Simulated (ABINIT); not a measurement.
# BN (P6_3/mmc): a self-consistent loop beyond G0W0, cycle by cycle, part 2 of 3

Wanted: G0W0 and self-consistent gaps of BN (P6_3/mmc), with the cost of the cycles.

ABINIT 10.8.3; LDA and many-body steps on it, plane waves. Known limits of the many-body steps: not at the basis limit; coarse k mesh.

So far. Step 4 (G0W0): The gap on the mesh goes from 4.12 eV to 5.75 eV, a correction of +1.63 eV. Step 5 (evGW0, cycle 1): Against G0W0 in ABINIT (6×6×2 mesh, 182 bands, screening to 244.9 eV, Godby-Needs plasmon pole), the gap moves by +0.371 eV. This first cycle still uses the starting levels; it takes the full correction, at all points of the mesh, and its linearised value is 5.751 eV.

### Step 6. evGW0, cycle 2

Level of this step: evGW0 on LDA, plane waves, norm-conserving pseudopotentials (ABINIT).

The corrected levels of the last cycle go back in.

run.abi

```
acell 3*1.0 Angstrom
rprim 
  2.503989999987 0.000000000003 0.000000000000
  -1.251994999996 2.168518950810 0.000000000000
  0.000000000000 0.000000000000 6.661200000000
ntypat 2
znucl 5 7
natom 4
typat 1 1 2 2
xred 
  0.333333333333 0.666666666667 0.250000000000
  0.666666666667 0.333333333333 0.750000000000
  0.333333333333 0.666666666667 0.750000000000
  0.666666666667 0.333333333333 0.250000000000
pp_dirpath "pseudos"
pseudos "B.upf, N.upf"
ecut 36
ngkpt 6 6 2
nshiftk 1
shiftk 0 0 0
kptopt 1
chksymbreak 0
istwfk *1
occopt 1
irdwfk 1
optdriver 4
nband 182
gwcalctyp 10
ecutsigx 36
symsigma 1
nkptgw 14
kptgw 
  0.0000000000 0.0000000000 0.0000000000
  0.1666666667 0.0000000000 0.0000000000
  0.3333333333 0.0000000000 0.0000000000
  0.5000000000 0.0000000000 0.0000000000
  0.1666666667 0.1666666667 0.0000000000
  0.3333333333 0.1666666667 0.0000000000
  0.3333333333 0.3333333333 0.0000000000
  0.0000000000 0.0000000000 0.5000000000
  0.1666666667 0.0000000000 0.5000000000
  0.3333333333 0.0000000000 0.5000000000
  0.5000000000 0.0000000000 0.5000000000
  0.1666666667 0.1666666667 0.5000000000
  0.3333333333 0.1666666667 0.5000000000
  0.3333333333 0.3333333333 0.5000000000
bdgw 
  1 14
  1 14
  1 14
  1 14
  1 14
  1 14
  1 14
  1 14
  1 14
  1 14
  1 14
  1 14
  1 14
  1 14
ecuteps 9
irdscr 1
ppmodel 1
irdqps 1
indata_prefix "in"
outdata_prefix "out"
tmpdata_prefix "tmp"
```

Launch:

```sh
$ OMP_NUM_THREADS=1 mpirun -n 4 abinit run.abi > log
```

The program printed:

```text
.Version 10.8.3 of ABINIT. v10.8.2 released Aug 2026.

 Symmetries : space group P6_3/m m c (#194); Bravais hP (primitive hexag.)
[... echo of the input left out ...]
== DATASET  1 ==================================================================
-   mpi_nproc: 4, omp_nthreads: 1 (-1 if OMP is not activated)

--- !DatasetInfo
iteration_state: {dtset: 1, }
dimensions: {natom: 4, nkpt: 14, mband: 182, nsppol: 1, nspinor: 1, nspden: 1, mpw: 2542, }
cutoff_energies: {ecut:  36.0, pawecutdg:  -1.0, }
[...]
.  kptgw no:  3; Maximum DeltaE = (  -0.134   0.001) for band index: 11
[...]
.  kptgw no: 13; Maximum DeltaE = (   0.157   0.008) for band index:  1
.  kptgw no: 14; Maximum DeltaE = (  -0.172  -0.009) for band index: 13

== END DATASET(S) ==============================================================
================================================================================

 -outvars: echo values of variables after computation  --------
           etotal      0.0000000000E+00
            nband         182
             nkpt          14
          spgroup         194
 [... the other variables as echoed above ...]

 Calculation completed.
```

The job ended after 25 min (4 MPI ranks of Arm Neoverse V1, shared host; peak memory 1.6 GiB).

This step gave:

| Quantity | Value |
| --- | --- |
| quasiparticle gap on the mesh | 5.991 eV |
| gap of the density functional on the mesh | 4.124 eV |
| k of the valence top | 0.3333, 0.3333, 0.5 |
| k of the conduction bottom | 0.5, 0, 0 |
| least direct quasiparticle gap on the computed points | 6.448 eV |

Against the cycle before, the gap moves by −0.131 eV.

### Step 7. evGW0, cycle 3

run.abi is that of step 6.

The program printed:

```text
.Version 10.8.3 of ABINIT. v10.8.2 released Aug 2026.

 Symmetries : space group P6_3/m m c (#194); Bravais hP (primitive hexag.)
[... echo of the input left out ...]
== DATASET  1 ==================================================================
-   mpi_nproc: 4, omp_nthreads: 1 (-1 if OMP is not activated)

--- !DatasetInfo
iteration_state: {dtset: 1, }
dimensions: {natom: 4, nkpt: 14, mband: 182, nsppol: 1, nspinor: 1, nspden: 1, mpw: 2542, }
cutoff_energies: {ecut:  36.0, pawecutdg:  -1.0, }
[...]
.  kptgw no:  3; Maximum DeltaE = (  -0.033  -0.021) for band index:  1
[...]
.  kptgw no: 13; Maximum DeltaE = (  -0.018   0.000) for band index:  3
.  kptgw no: 14; Maximum DeltaE = (   0.037  -0.006) for band index: 13

== END DATASET(S) ==============================================================
================================================================================

 -outvars: echo values of variables after computation  --------
           etotal      0.0000000000E+00
            nband         182
             nkpt          14
          spgroup         194
 [... the other variables as echoed above ...]

 Calculation completed.
```

The job ended after 25 min (4 MPI ranks; peak memory 1.6 GiB).

Numbers from this step:

```yaml
quasiparticle_gap_on_the_mesh: 5.996 eV
gap_of_the_density_functional_on_the_mesh: 4.124 eV
k_of_the_valence_top: 0.3333, 0.3333, 0.5
k_of_the_conduction_bottom: 0.5, 0, 0
least_direct_quasiparticle_gap_on_the_computed_points: 6.455 eV
```

Against the cycle before, the gap moves by +0.005 eV.

### Step 8. Screening, 6×6×2 mesh, 182 bands, screening to 244.9 eV

This step: RPA screening on LDA, plane waves, norm-conserving pseudopotentials.

run.abi

```
acell 3*1.0 Angstrom
rprim 
  2.503989999987 0.000000000003 0.000000000000
  -1.251994999996 2.168518950810 0.000000000000
  0.000000000000 0.000000000000 6.661200000000
ntypat 2
znucl 5 7
natom 4
typat 1 1 2 2
xred 
  0.333333333333 0.666666666667 0.250000000000
  0.666666666667 0.333333333333 0.750000000000
  0.333333333333 0.666666666667 0.750000000000
  0.666666666667 0.333333333333 0.250000000000
pp_dirpath "pseudos"
pseudos "B.upf, N.upf"
ecut 36
ngkpt 6 6 2
nshiftk 1
shiftk 0 0 0
kptopt 1
chksymbreak 0
istwfk *1
occopt 1
irdwfk 1
optdriver 3
nband 182
ecuteps 9
inclvkb 2
awtr 1
symchi 1
gwcalctyp 10
mbpt_sciss 2.190 eV
nqptdm 1
qptdm 
  0 0 0
indata_prefix "in"
outdata_prefix "out"
tmpdata_prefix "tmp"
```

The program printed:

```text
.Version 10.8.3 of ABINIT. v10.8.2 released Aug 2026.

 Symmetries : space group P6_3/m m c (#194); Bravais hP (primitive hexag.)
[... echo of the input left out ...]
== DATASET  1 ==================================================================
-   mpi_nproc: 4, omp_nthreads: 1 (-1 if OMP is not activated)

--- !DatasetInfo
iteration_state: {dtset: 1, }
dimensions: {natom: 4, nkpt: 14, mband: 182, nsppol: 1, nspinor: 1, nspden: 1, mpw: 2542, }
cutoff_energies: {ecut:  36.0, pawecutdg:  -1.0, }
electrons: {nelect:   1.60000000E+01, charge:   0.00000000E+00, occopt:   1.00000000E+00, tsmear:   1.00000000E-02, }

 SCREENING: Calculation of the susceptibility and dielectric matrices

 Based on a program developped by R.W. Godby, V. Olevano, G. Onida, and L. Reining.
 Incorporated in ABINIT by V. Olevano, G.-M. Rignanese, and M. Torrent.
.Using double precision arithmetic ; gwpc =  8

[... cell and pseudopotentials left out ...]
--------------------------------------------------------------------------------

 ==== K-mesh for the wavefunctions ====
 Number of points in the irreducible wedge :    14
[... list of points left out ...]
 Together with 24 symmetry operations and time-reversal symmetry
 yields    72 points in the full Brillouin Zone.

 ==== Q-mesh for the screening function ====
 Number of points in the irreducible wedge :    14
[... list of points left out ...]
 Together with 24 symmetry operations and time-reversal symmetry
 yields    72 points in the full Brillouin Zone.

 setmesh: FFT mesh size selected  =    18x   18x   54
          total number of points  =        17496

 vcoul_init : cutoff-mode = AUXILIARY_FUNCTION
 q-points for optical limit:   1
     1)      0.000010    0.000020    0.000030

 Dielectric matrix will be calculated only for some
 selected q points provided by the user through the input variables
 nqptdm and qptdm

- screening: taking advantage of time-reversal symmetry
- Maximum band index for partially occupied states nbvw = 8
- Remaining bands to be divided among processors   nbcw = 174
- Number of bands treated by each node ~43

 rdqps: reading QP wavefunctions of the previous step
        looking for file in_QPS
 file not found, 1st iteration initialized with KS eigenelements

 screening : performing a first self-consistency
 update of the energies in W by a scissor operator
 applying a scissor operator of [eV] :   2.190

 Number of electrons calculated from density =   16.0000; Expected =   16.0000
 average of density, n =  0.065550
 r_s =    1.5386
 omega_plasma =   24.6969 [eV]

 calculating chi0 at frequencies [eV] :
  1    0.000000E+00    0.000000E+00
  2    0.000000E+00    2.469694E+01

--------------------------------------------------------------------------------
  q-point number  1        q = ( 0.000000, 0.000000, 0.000000) [r.l.u.]
--------------------------------------------------------------------------------
[... chi0 elements left out ...]
 For q-point:  0.000010 0.000020 0.000030
  dielectric constant =   3.6616
  dielectric constant without local fields =   3.8997

  Average fulfillment of the sum rule on Im[epsilon] for q-point    1 :     98.84  [%]
[... wings left out ...]
== END DATASET(S) ==============================================================
================================================================================

 -outvars: echo values of variables after computation  --------
           etotal      0.0000000000E+00
            nband         182
             nkpt          14
          spgroup         194
 [... the other variables as echoed above ...]

 Calculation completed.
```

It took 9.6 s on 4 MPI ranks; peak memory 1.2 GiB; 38 s of CPU time.

Numbers from this step:

```
ε∞ with local fields, on this mesh, along the program's q direction : 3.662
the same without local fields                                       : 3.900
plasma frequency                                                    : 24.70 eV
plane waves in the screening matrix                                 : 311
```

This screening uses the functional's bands under a rigid shift, the mean opening of the cycle before.

### Step 9. Screening, 6×6×2 mesh, 182 bands, screening to 244.9 eV

This step: RPA screening on LDA from quasiparticle energies, plane waves, norm-conserving pseudopotentials.

Changes to run.abi since step 8:

```diff
@@ -31,7 +31,19 @@
 symchi 1
+irdqps 1
 gwcalctyp 10
-mbpt_sciss 2.190 eV
-nqptdm 1
+nqptdm 13
 qptdm 
-  0 0 0
+  0.1666666667 0.0000000000 0.0000000000
+  0.3333333333 0.0000000000 0.0000000000
+  0.5000000000 0.0000000000 0.0000000000
+  0.1666666667 0.1666666667 0.0000000000
+  0.3333333333 0.1666666667 0.0000000000
+  0.3333333333 0.3333333333 0.0000000000
+  0.0000000000 0.0000000000 0.5000000000
+  0.1666666667 0.0000000000 0.5000000000
+  0.3333333333 0.0000000000 0.5000000000
+  0.5000000000 0.0000000000 0.5000000000
+  0.1666666667 0.1666666667 0.5000000000
+  0.3333333333 0.1666666667 0.5000000000
+  0.3333333333 0.3333333333 0.5000000000
 indata_prefix "in"
```

mrgscr.stdin

```
2
merged
q0_SCR
out_SCR
1
```

Launch:

```sh
$ OMP_NUM_THREADS=1 mpirun -n 4 abinit run.abi > log; mrgscr < mrgscr.stdin
```

The program printed:

```text
.Version 10.8.3 of ABINIT. v10.8.2 released Aug 2026.

 Symmetries : space group P6_3/m m c (#194); Bravais hP (primitive hexag.)
[... echo of the input left out ...]
== DATASET  1 ==================================================================
-   mpi_nproc: 4, omp_nthreads: 1 (-1 if OMP is not activated)

--- !DatasetInfo
iteration_state: {dtset: 1, }
dimensions: {natom: 4, nkpt: 14, mband: 182, nsppol: 1, nspinor: 1, nspden: 1, mpw: 2542, }
cutoff_energies: {ecut:  36.0, pawecutdg:  -1.0, }
[...]
q-point number  1        q = ( 0.166667, 0.000000, 0.000000) [r.l.u.]
--------------------------------------------------------------------------------
[... chi0 elements left out ...]
  Average fulfillment of the sum rule on Im[epsilon] for q-point    2 :    106.23  [%]

--------------------------------------------------------------------------------
  q-point number  2        q = ( 0.333333, 0.000000, 0.000000) [r.l.u.]
--------------------------------------------------------------------------------
[... chi0 elements left out ...]
  Average fulfillment of the sum rule on Im[epsilon] for q-point    3 :     99.95  [%]

 [... 11 further q-points ...]
```

It took 97 s on 4 MPI ranks; peak memory 1.2 GiB.

Numbers from this step:

```
plasma frequency                    : 24.70 eV
plane waves in the screening matrix : 311
```

This screening reads the quasiparticle levels of the cycle before.

### Step 10. evGW, cycle 1

This step: evGW on LDA, plane waves, norm-conserving pseudopotentials.

Changes to run.abi since step 9:

```diff
@@ -25,12 +25,10 @@
 irdwfk 1
-optdriver 3
+optdriver 4
 nband 182
-ecuteps 9
-inclvkb 2
-awtr 1
-symchi 1
-irdqps 1
 gwcalctyp 10
-nqptdm 13
-qptdm 
+ecutsigx 36
+symsigma 1
+nkptgw 14
+kptgw 
+  0.0000000000 0.0000000000 0.0000000000
   0.1666666667 0.0000000000 0.0000000000
@@ -48,2 +46,21 @@
   0.3333333333 0.3333333333 0.5000000000
+bdgw 
+  1 14
+  1 14
+  1 14
+  1 14
+  1 14
+  1 14
+  1 14
+  1 14
+  1 14
+  1 14
+  1 14
+  1 14
+  1 14
+  1 14
+ecuteps 9
+irdscr 1
+ppmodel 1
+irdqps 1
 indata_prefix "in"
```

Launch:

```sh
$ OMP_NUM_THREADS=1 mpirun -n 4 abinit run.abi > log
```

The program printed:

```text
.Version 10.8.3 of ABINIT. v10.8.2 released Aug 2026.

 Symmetries : space group P6_3/m m c (#194); Bravais hP (primitive hexag.)
[... echo of the input left out ...]
== DATASET  1 ==================================================================
-   mpi_nproc: 4, omp_nthreads: 1 (-1 if OMP is not activated)

--- !DatasetInfo
iteration_state: {dtset: 1, }
dimensions: {natom: 4, nkpt: 14, mband: 182, nsppol: 1, nspinor: 1, nspden: 1, mpw: 2542, }
cutoff_energies: {ecut:  36.0, pawecutdg:  -1.0, }
[...]
.  kptgw no:  3; Maximum DeltaE = (  -0.529  -0.025) for band index:  2
[...]
.  kptgw no: 13; Maximum DeltaE = (  -0.551   0.001) for band index:  1
.  kptgw no: 14; Maximum DeltaE = (  -0.529   0.021) for band index:  1

== END DATASET(S) ==============================================================
================================================================================

 -outvars: echo values of variables after computation  --------
           etotal      0.0000000000E+00
            nband         182
             nkpt          14
          spgroup         194
 [... the other variables as echoed above ...]

 Calculation completed.
```

Elapsed: 25 min, on 4 MPI ranks; peak memory 1.6 GiB.

Numbers from this step:

- quasiparticle gap on the mesh: 6.44 eV
- gap of the density functional on the mesh: 4.124 eV
- k of the valence top: 0.3333, 0.3333, 0.5
- k of the conduction bottom: 0.5, 0, 0
- least direct quasiparticle gap on the computed points: 6.916 eV

Against G0W0 in ABINIT (6×6×2 mesh, 182 bands, screening to 244.9 eV, Godby-Needs plasmon pole), the gap moves by +0.689 eV.

### Step 11. Screening, 6×6×2 mesh, 182 bands, screening to 244.9 eV

This step: RPA screening on LDA, plane waves, norm-conserving pseudopotentials.

run.abi

```
acell 3*1.0 Angstrom
rprim 
  2.503989999987 0.000000000003 0.000000000000
  -1.251994999996 2.168518950810 0.000000000000
  0.000000000000 0.000000000000 6.661200000000
ntypat 2
znucl 5 7
natom 4
typat 1 1 2 2
xred 
  0.333333333333 0.666666666667 0.250000000000
  0.666666666667 0.333333333333 0.750000000000
  0.333333333333 0.666666666667 0.750000000000
  0.666666666667 0.333333333333 0.250000000000
pp_dirpath "pseudos"
pseudos "B.upf, N.upf"
ecut 36
ngkpt 6 6 2
nshiftk 1
shiftk 0 0 0
kptopt 1
chksymbreak 0
istwfk *1
occopt 1
irdwfk 1
optdriver 3
nband 182
ecuteps 9
inclvkb 2
awtr 1
symchi 1
gwcalctyp 10
mbpt_sciss 2.673 eV
nqptdm 1
qptdm 
  0 0 0
indata_prefix "in"
outdata_prefix "out"
tmpdata_prefix "tmp"
```

The program printed:

```text
.Version 10.8.3 of ABINIT. v10.8.2 released Aug 2026.

 Symmetries : space group P6_3/m m c (#194); Bravais hP (primitive hexag.)
[... echo of the input left out ...]
== DATASET  1 ==================================================================
-   mpi_nproc: 4, omp_nthreads: 1 (-1 if OMP is not activated)

--- !DatasetInfo
iteration_state: {dtset: 1, }
dimensions: {natom: 4, nkpt: 14, mband: 182, nsppol: 1, nspinor: 1, nspden: 1, mpw: 2542, }
cutoff_energies: {ecut:  36.0, pawecutdg:  -1.0, }
[...]
[... chi0 elements left out ...]
 For q-point:  0.000010 0.000020 0.000030
  dielectric constant =   3.5504
  dielectric constant without local fields =   3.7746

  Average fulfillment of the sum rule on Im[epsilon] for q-point    1 :    100.19  [%]
[... wings left out ...]
== END DATASET(S) ==============================================================
================================================================================

 -outvars: echo values of variables after computation  --------
           etotal      0.0000000000E+00
            nband         182
             nkpt          14
          spgroup         194
 [... the other variables as echoed above ...]

 Calculation completed.
```

It took 9.3 s on 4 MPI ranks; peak memory 1.2 GiB.

Numbers from this step:

```yaml
eps_infinity_with_local_fields_on_this_mesh_along_the_program_s_q_direction: 3.550
the_same_without_local_fields: 3.775
plasma_frequency: 24.70 eV
plane_waves_in_the_screening_matrix: 311
```

This screening uses the functional's bands under a rigid shift, the mean opening of the cycle before.

[end of part 2 of 3]

[Paths, hosts, dates, memory and timing lines, banners, echoed tables and standing remarks are left out of the program output.]

[Logs are printed without paths, hosts, clocks, repeated set-up lines and the standing remarks that a program may print on its own settings, such as how far it seeks lower states.]

[Runs of the session that timed out or met a known fault of the program may be left out.]

[Hosts, paths, dates, database ids (printed as entryN), source tags and the programs' standing remarks are cut or masked in the printed files.]

[G0W0 gaps are taken among the corrected bands and points alone; a level outside them can change the order at an edge.]

[Where the unnamed code stands beside ABINIT at settings called matched, ABINIT's density can come from a denser mesh and the files from another edition; pairs whose starting gaps differed by over 0.03 eV were left out, so agreement reads better than it is.]
